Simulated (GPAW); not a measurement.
**Energy-loss spectra of HgTe (Coloradoite) at finite momentum**

What would EELS show for HgTe (Coloradoite) at finite q? The cell comes from an older database entry, whose edges can differ from later determinations, mostly by under a per cent.

Method: DFT, LDA, plane-wave PAW (GPAW data sets), scalar-relativistic, linear-response TDDFT with the ALDA kernel, finite momentum transfer, in GPAW 26.7.0.

The database entry behind the starting cell differs from later determinations by our own check (about 0.5 % short), so it need not match the best structure at ambient conditions.

**1. The structure**

Symmetry: F-43m, No. 216, cubic system. The conventional cell has a = 6.429 Å, b = 6.429 Å, c = 6.429 Å, α = 90.00°, β = 90.00°, γ = 90.00°. Hg has 4 Te at 2.78 Å nearest. Te has 4 Hg at 2.78 Å nearest. Farther neighbours and most contacts between anions are not listed.

Coordinates:

```cif
data_structure
_symmetry_space_group_name_H-M 'P 1'
_symmetry_Int_Tables_number 1
_cell_length_a 4.5460
_cell_length_b 4.5460
_cell_length_c 4.5460
_cell_angle_alpha 60.000
_cell_angle_beta 60.000
_cell_angle_gamma 60.000
_cell_volume 66.43
loop_
_atom_site_label
_atom_site_type_symbol
_atom_site_fract_x
_atom_site_fract_y
_atom_site_fract_z
_atom_site_occupancy
Hg1 Hg 0.00000 0.00000 0.00000 1
Te2 Te 0.75000 0.75000 0.75000 1
```

**2. Ground state**

First the ground state: is it a metal or has it a gap?

This step: DFT, LDA, plane-wave PAW (GPAW data sets), scalar-relativistic, ground state (GPAW 26.7.0).

Contents of gs.py:

```python
from ase import Atoms
from ase.dft.bandgap import bandgap
from gpaw import GPAW, PW, FermiDirac

atoms = Atoms(['Hg', 'Te'],
              cell=[[0.000000000000, 3.214500000000, 3.214500000000],
                    [3.214500000000, 0.000000000000, 3.214500000000],
                    [3.214500000000, 3.214500000000, 0.000000000000]],
              scaled_positions=[[0.000000000000, 0.000000000000, 0.000000000000],
                                [0.750000000000, 0.750000000000, 0.750000000000]],
              pbc=[True, True, True])
atoms.calc = GPAW(mode=PW(450), xc='LDA', kpts={'size': (6, 6, 6), 'gamma': True},
                  occupations=FermiDirac(0.05), maxiter=150, txt='gs.txt')
print('energy (eV)', atoms.get_potential_energy())
print('Fermi level (eV)', atoms.calc.get_fermi_level())
print('valence electrons', atoms.calc.get_number_of_electrons())
print('gap (eV)', bandgap(atoms.calc, output=None)[0])
print('direct gap (eV)', bandgap(atoms.calc, direct=True, output=None)[0])
atoms.calc.write('gs.gpw')
```

The run is started by

```bash
> OMP_NUM_THREADS=1 python gs.py
```

Numbers of over 12 decimals in the logs are rounded to 6 here.

What it wrote:

```text
__  _  _
 | _ |_)|_||  |
 |__||  | ||/\| - 26.7.0

Versions:
  Python: 3.12.14
  ASE:    3.29.0
  Numpy:  2.5.5
  Scipy:  1.18.1
  Libxc:  7.0.0

Input parameters:
  mode=PW(ecut=450.000000),
  kpts=MonkhorstPack(size=(6, 6, 6), gamma=True),
  maxiter=150,
  occupations=Occupations(name='fermi-dirac', width=0.05, fixmagmom=False),
  xc=XC(name='LDA')

Diagonalizing LCAO Hamiltonian
Converting LCAO to pw mode

[...]
| band index |      eig [eV] | occ [0-2] |
|          0 |       -59.185 |     2.000 |
|        ... |               |           |
|          5 |        -3.173 |     2.000 |
|          6 |        -3.173 |     2.000 |
[...]
|         14 |         8.546 |     0.000 |
|         15 |         8.546 |     0.000 |

No gap
No difference between direct/indirect transitions

--- standard output ---
energy (eV) -5.894084
Fermi level (eV) 4.408099
valence electrons 24.0
gap (eV) 0.0
direct gap (eV) 0.0
[key lines of the parts left out:]
Converged in 9 steps
Free energy:      -5.894557
dipole moment: (-17.605939, -17.605939, -17.605939)  # |e|*Ang
```

Wall time 8.6 s (1 thread of Arm Neoverse V1, shared host); peak memory 0.16 GiB.

Read-outs, printed or worked out from the files:

```
energy       : -5.894 eV
Fermi energy : 4.408 eV
electrons    : 24
```

There are states at the Fermi level within the smearing, so the occupations stay smeared.

**3. Bands for the response**

The response needs many more empty bands than the density does.

This step: DFT, LDA, plane-wave PAW (GPAW data sets), scalar-relativistic, bands at fixed density (GPAW 26.7.0).

Contents of nscf.py:

```python
from ase.dft.bandgap import bandgap
from gpaw import GPAW, FermiDirac

calc = GPAW('gs.gpw').fixed_density(kpts={'size': (16, 16, 16), 'gamma': True}, nbands=51, convergence={'bands': 45},
                                    occupations=FermiDirac(0.05), txt='nscf.txt')
print('gap (eV)', bandgap(calc, output=None)[0])
print('direct gap (eV)', bandgap(calc, direct=True, output=None)[0])
print('top band over the Fermi level (eV)', min(calc.get_eigenvalues(kpt=k)[44] for k in range(len(calc.get_ibz_k_points()))) - calc.get_fermi_level())
calc.write('full.gpw', mode='all')
```

The run is started by

```bash
> OMP_NUM_THREADS=1 python nscf.py
```

What it wrote:

```text
Diagonalizing LCAO Hamiltonian
Converting LCAO to pw mode
convergence criteria:
- Maximum integral of absolute [eigenst]ate change: 4e-08 eV^2 / valence electron
maximum number of iterations: 150

SCF iterations
|iter     |      energy | eigst |  dens |
|iter:   1||             | +3.57 |       |
|iter:   2||             | +2.22 |       |
|iter:   3||             | +1.24 |       |
[...]
|iter:  11||             | -6.12 |       |
|iter:  12||             | -6.92 |       |
|iter:  13||             | -7.47c|       |
SCF steps: 13
  __  _  _
 | _ |_)|_||  |
 |__||  | ||/\| - 26.7.0

Versions:
  Python: 3.12.14
  ASE:    3.29.0
  Numpy:  2.5.5
  Scipy:  1.18.1
  Libxc:  7.0.0

Input parameters:
  mode=PW(ecut=450.000000),
  convergence={'bands': 45},
  gpts=array([24, 24, 24]),
  kpts=MonkhorstPack(size=(16, 16, 16), gamma=True),
  maxiter=150,
  nbands=51,
  occupations=Occupations(name='fermi-dirac', width=0.05, fixmagmom=False),
  parallel={},
  xc=XC(name='LDA')

--- standard output ---
gap (eV) 0.0
direct gap (eV) 0.0
top band over the Fermi level (eV) 29.694808
```

The job ended after 4.7 min (1 thread; peak memory 0.38 GiB).

**4. Loss with ALDA**

The adiabatic LDA kernel adds short-range exchange and correlation to the response; in crystals it binds no excitons.

This step: DFT, LDA, plane-wave PAW (GPAW data sets), scalar-relativistic, linear-response TDDFT with the ALDA kernel, finite momentum transfer (GPAW 26.7.0).

Contents of eels.py:

```python
import numpy as np
from gpaw.response.df import DielectricFunction

df = DielectricFunction('full.gpw', frequencies={'type': 'nonlinear', 'domega0': 0.03, 'omega2': 8},
                        ecut=50,
                        eta=0.1,
                        nbands=45,
                        txt='df.txt')
for i, q_c in enumerate([[0.2500000000, 0.0000000000, 0.0000000000], [0.5000000000, 0.0000000000, 0.0000000000]]):
    df.get_eels_spectrum(xc='ALDA', q_c=np.array(q_c), filename=f'eels_{i}.csv')
```

The run is started by

```bash
> OMP_NUM_THREADS=1 python eels.py
```

What it wrote:

```text
Using integrator: PointIntegrator
NonLinearFrequencyDescriptor(from 0.000 to 97.120 eV, 538 points)
Nonperiodic BCs:  [False False False]
Using integrator: PointIntegrator
NonLinearFrequencyDescriptor(from 0.000 to 97.120 eV, 538 points)
Nonperiodic BCs:  [False False False]
Using integrator: PointIntegrator

Calculating chi0 body with:
    Ground state adapter containing:
    Number of spins: 1
    Number of kpoints: 4096
    Number of irreducible kpoints: 145
    Number of completely occupied states: 10
    Number of partially occupied states: 13

    Linear response parametrization:
    q_c: [0.25, 0.0, 0.0]
    Number of frequency points: 538
    Planewave cutoff: 50.0
    Number of bands: 45
    Number of planewaves: 58
    Broadening (eta): 0.1

Integrating chi0 body.

Symmetries of q_c:
    Direct symmetries (Uq -> q): 6
    Indirect symmetries (TUq -> q): 0
In total 6 allowed symmetries.

816 groups of equivalent kpoints. 80.078125% reduction.

Integral kind: spectral function
```

The job ended after 2.8 min (1 thread; peak memory 0.77 GiB).

Numbers from this step:

- centre of weight of the strongest loss peak in the window: 16.19 eV

The momentum lies along (-0.58, 0.58, 0.58); shown as far as the bands summed reach, 30 eV. The loss function −Im 1/ε(q,E) by energy loss; read off at these points:

```tsv
energy loss (eV)	q = 0.42 Å⁻¹	q = 0.85 Å⁻¹
0.0	0	0
1.0	0.00496	0.00589
2.0	0.0175	0.00849
3.0	0.0513	0.0227
4.0	0.114	0.0686
5.0	0.137	0.142
6.0	0.177	0.134
7.0	0.199	0.172
8.0	0.320	0.205
9.0	0.456	0.266
10.0	0.467	0.391
11.0	0.685	0.500
12.0	0.870	0.461
13.0	1.08	0.636
14.0	1.13	0.774
15.0	1.23	0.930
15.6	1.35	0.932
16.0	1.33	0.946
16.9	1.00	1.09
17.0	0.972	1.08
18.0	1.02	0.993
19.0	1.04	0.889
20.0	0.926	0.931
21.0	0.820	0.852
22.0	0.757	0.787
23.0	0.710	0.724
24.0	0.693	0.733
25.0	0.499	0.536
26.0	0.539	0.607
27.0	0.566	0.605
28.0	0.472	0.495
29.0	0.456	0.452
```

The loss function −Im 1/ε(q,E) (q = 0.42 Å⁻¹) has its highest peak at 15.6 eV.

**5. Loss at finite momentum**

At finite momentum transfer the loss function −Im 1/ε shows plasmons and single-particle transitions.

This step: DFT, LDA, plane-wave PAW (GPAW data sets), scalar-relativistic, RPA, finite momentum transfer (GPAW 26.7.0).

Contents of eels.py:

```python
import numpy as np
from gpaw.response.df import DielectricFunction

df = DielectricFunction('full.gpw', frequencies={'type': 'nonlinear', 'domega0': 0.03, 'omega2': 8},
                        ecut=50,
                        eta=0.1,
                        nbands=45,
                        txt='df.txt')
for i, q_c in enumerate([[0.0625000000, 0.0000000000, 0.0000000000], [0.1875000000, 0.0000000000, 0.0000000000], [0.3125000000, 0.0000000000, 0.0000000000], [0.5000000000, 0.0000000000, 0.0000000000], [0.7500000000, 0.0000000000, 0.0000000000], [1.0000000000, 0.0000000000, 0.0000000000]]):
    df.get_eels_spectrum(xc='RPA', q_c=np.array(q_c), filename=f'eels_{i}.csv')
```

The run is started by

```bash
> OMP_NUM_THREADS=1 python eels.py
```

What it wrote:

```text
Using integrator: PointIntegrator
NonLinearFrequencyDescriptor(from 0.000 to 97.120 eV, 538 points)
Nonperiodic BCs:  [False False False]
Using integrator: PointIntegrator
NonLinearFrequencyDescriptor(from 0.000 to 97.120 eV, 538 points)
Nonperiodic BCs:  [False False False]
Using integrator: PointIntegrator

Calculating chi0 body with:
    Ground state adapter containing:
    Number of spins: 1
    Number of kpoints: 4096
    Number of irreducible kpoints: 145
    Number of completely occupied states: 10
    Number of partially occupied states: 13

    Linear response parametrization:
    q_c: [0.0625, 0.0, 0.0]
    Number of frequency points: 538
    Planewave cutoff: 50.0
    Number of bands: 45
    Number of planewaves: 59
    Broadening (eta): 0.1

Integrating chi0 body.

Symmetries of q_c:
    Direct symmetries (Uq -> q): 6
    Indirect symmetries (TUq -> q): 0
In total 6 allowed symmetries.

816 groups of equivalent kpoints. 80.078125% reduction.

Integral kind: spectral function
```

It took 8.3 min on 1 thread; peak memory 0.34 GiB.

The momentum lies along (-0.58, 0.58, 0.58); shown as far as the bands summed reach, 30 eV. Table of loss function −Im 1/ε(q,E) by energy loss; read off at these points:

```tsv
energy loss (eV)	q = 0.11 Å⁻¹	q = 0.32 Å⁻¹	q = 0.53 Å⁻¹	q = 0.85 Å⁻¹	q = 1.27 Å⁻¹
0.0	0	0	0	0	0
1.0	0.0251	0.00998	0.00375	0.00551	0.00421
2.0	0.0587	0.0292	0.0121	0.00787	0.0133
3.0	0.109	0.0762	0.0410	0.0203	0.0342
4.0	0.0881	0.119	0.0908	0.0573	0.0654
5.0	0.161	0.151	0.127	0.124	0.0777
6.0	0.150	0.175	0.170	0.122	0.0811
7.0	0.225	0.205	0.174	0.153	0.107
8.0	0.395	0.347	0.277	0.177	0.141
9.0	0.571	0.513	0.413	0.227	0.174
10.0	0.492	0.453	0.451	0.332	0.222
11.0	0.934	0.791	0.652	0.480	0.231
12.0	1.12	0.983	0.734	0.405	0.245
13.0	1.31	1.17	0.867	0.571	0.286
13.3	1.48	1.32	1.00	0.587	0.303
14.0	1.22	1.15	1.04	0.705	0.361
15.0	1.24	1.21	1.13	0.861	0.377
15.6	1.37	1.32	1.25	0.882	0.388
15.7	1.32	1.33	1.27	0.882	0.394
16.0	1.15	1.25	1.29	0.881	0.426
16.1	1.09	1.22	1.29	0.902	0.437
16.9	0.862	0.925	1.02	1.05	0.547
17.0	0.853	0.905	0.996	1.04	0.572
18.0	0.954	0.996	0.988	0.965	0.661
18.9	0.993	0.992	0.934	0.824	0.624
19.0	0.983	0.986	0.955	0.831	0.632
20.0	0.884	0.888	0.881	0.880	0.694
21.0	0.784	0.802	0.798	0.820	0.673
22.0	0.787	0.759	0.734	0.768	0.701
23.0	0.684	0.693	0.697	0.707	0.672
24.0	0.651	0.658	0.682	0.724	0.747
25.0	0.482	0.478	0.494	0.538	0.633
26.0	0.507	0.501	0.527	0.587	0.633
27.0	0.564	0.542	0.552	0.599	0.673
28.0	0.480	0.459	0.472	0.497	0.599
29.0	0.454	0.461	0.443	0.449	0.519
```

The most distinct maxima of the loss function −Im 1/ε(q,E) (q = 0.11 Å⁻¹) lie at 13.3 and 15.6 eV, the highest at 13.3 eV.

**6. What came out**

- centre of weight of the strongest loss peak in the window (loss with ALDA, q = 0.42 per Å): 16.2 eV

In words: At q = 0.42 Å⁻¹ the loss function has distinct maxima near 13.3 eV, 15.7 eV, 18.1 eV and 19.0 eV. Heights and fine structure depend on the k-mesh and the broadening typed. Spin-orbit coupling is left out although heavy atoms are present. The window ends at 30 eV, and stronger loss can lie above it. 

[Machine, clock and banner lines and Python warnings are left out of the logs.]

[Logs are printed without paths, hosts, clocks, repeated set-up lines and the standing remarks that a program may print on its own settings, such as how far it seeks lower states.]

[Hosts, paths, dates, database ids (printed as entryN), source tags and the programs' standing remarks are cut or masked in the printed files.]
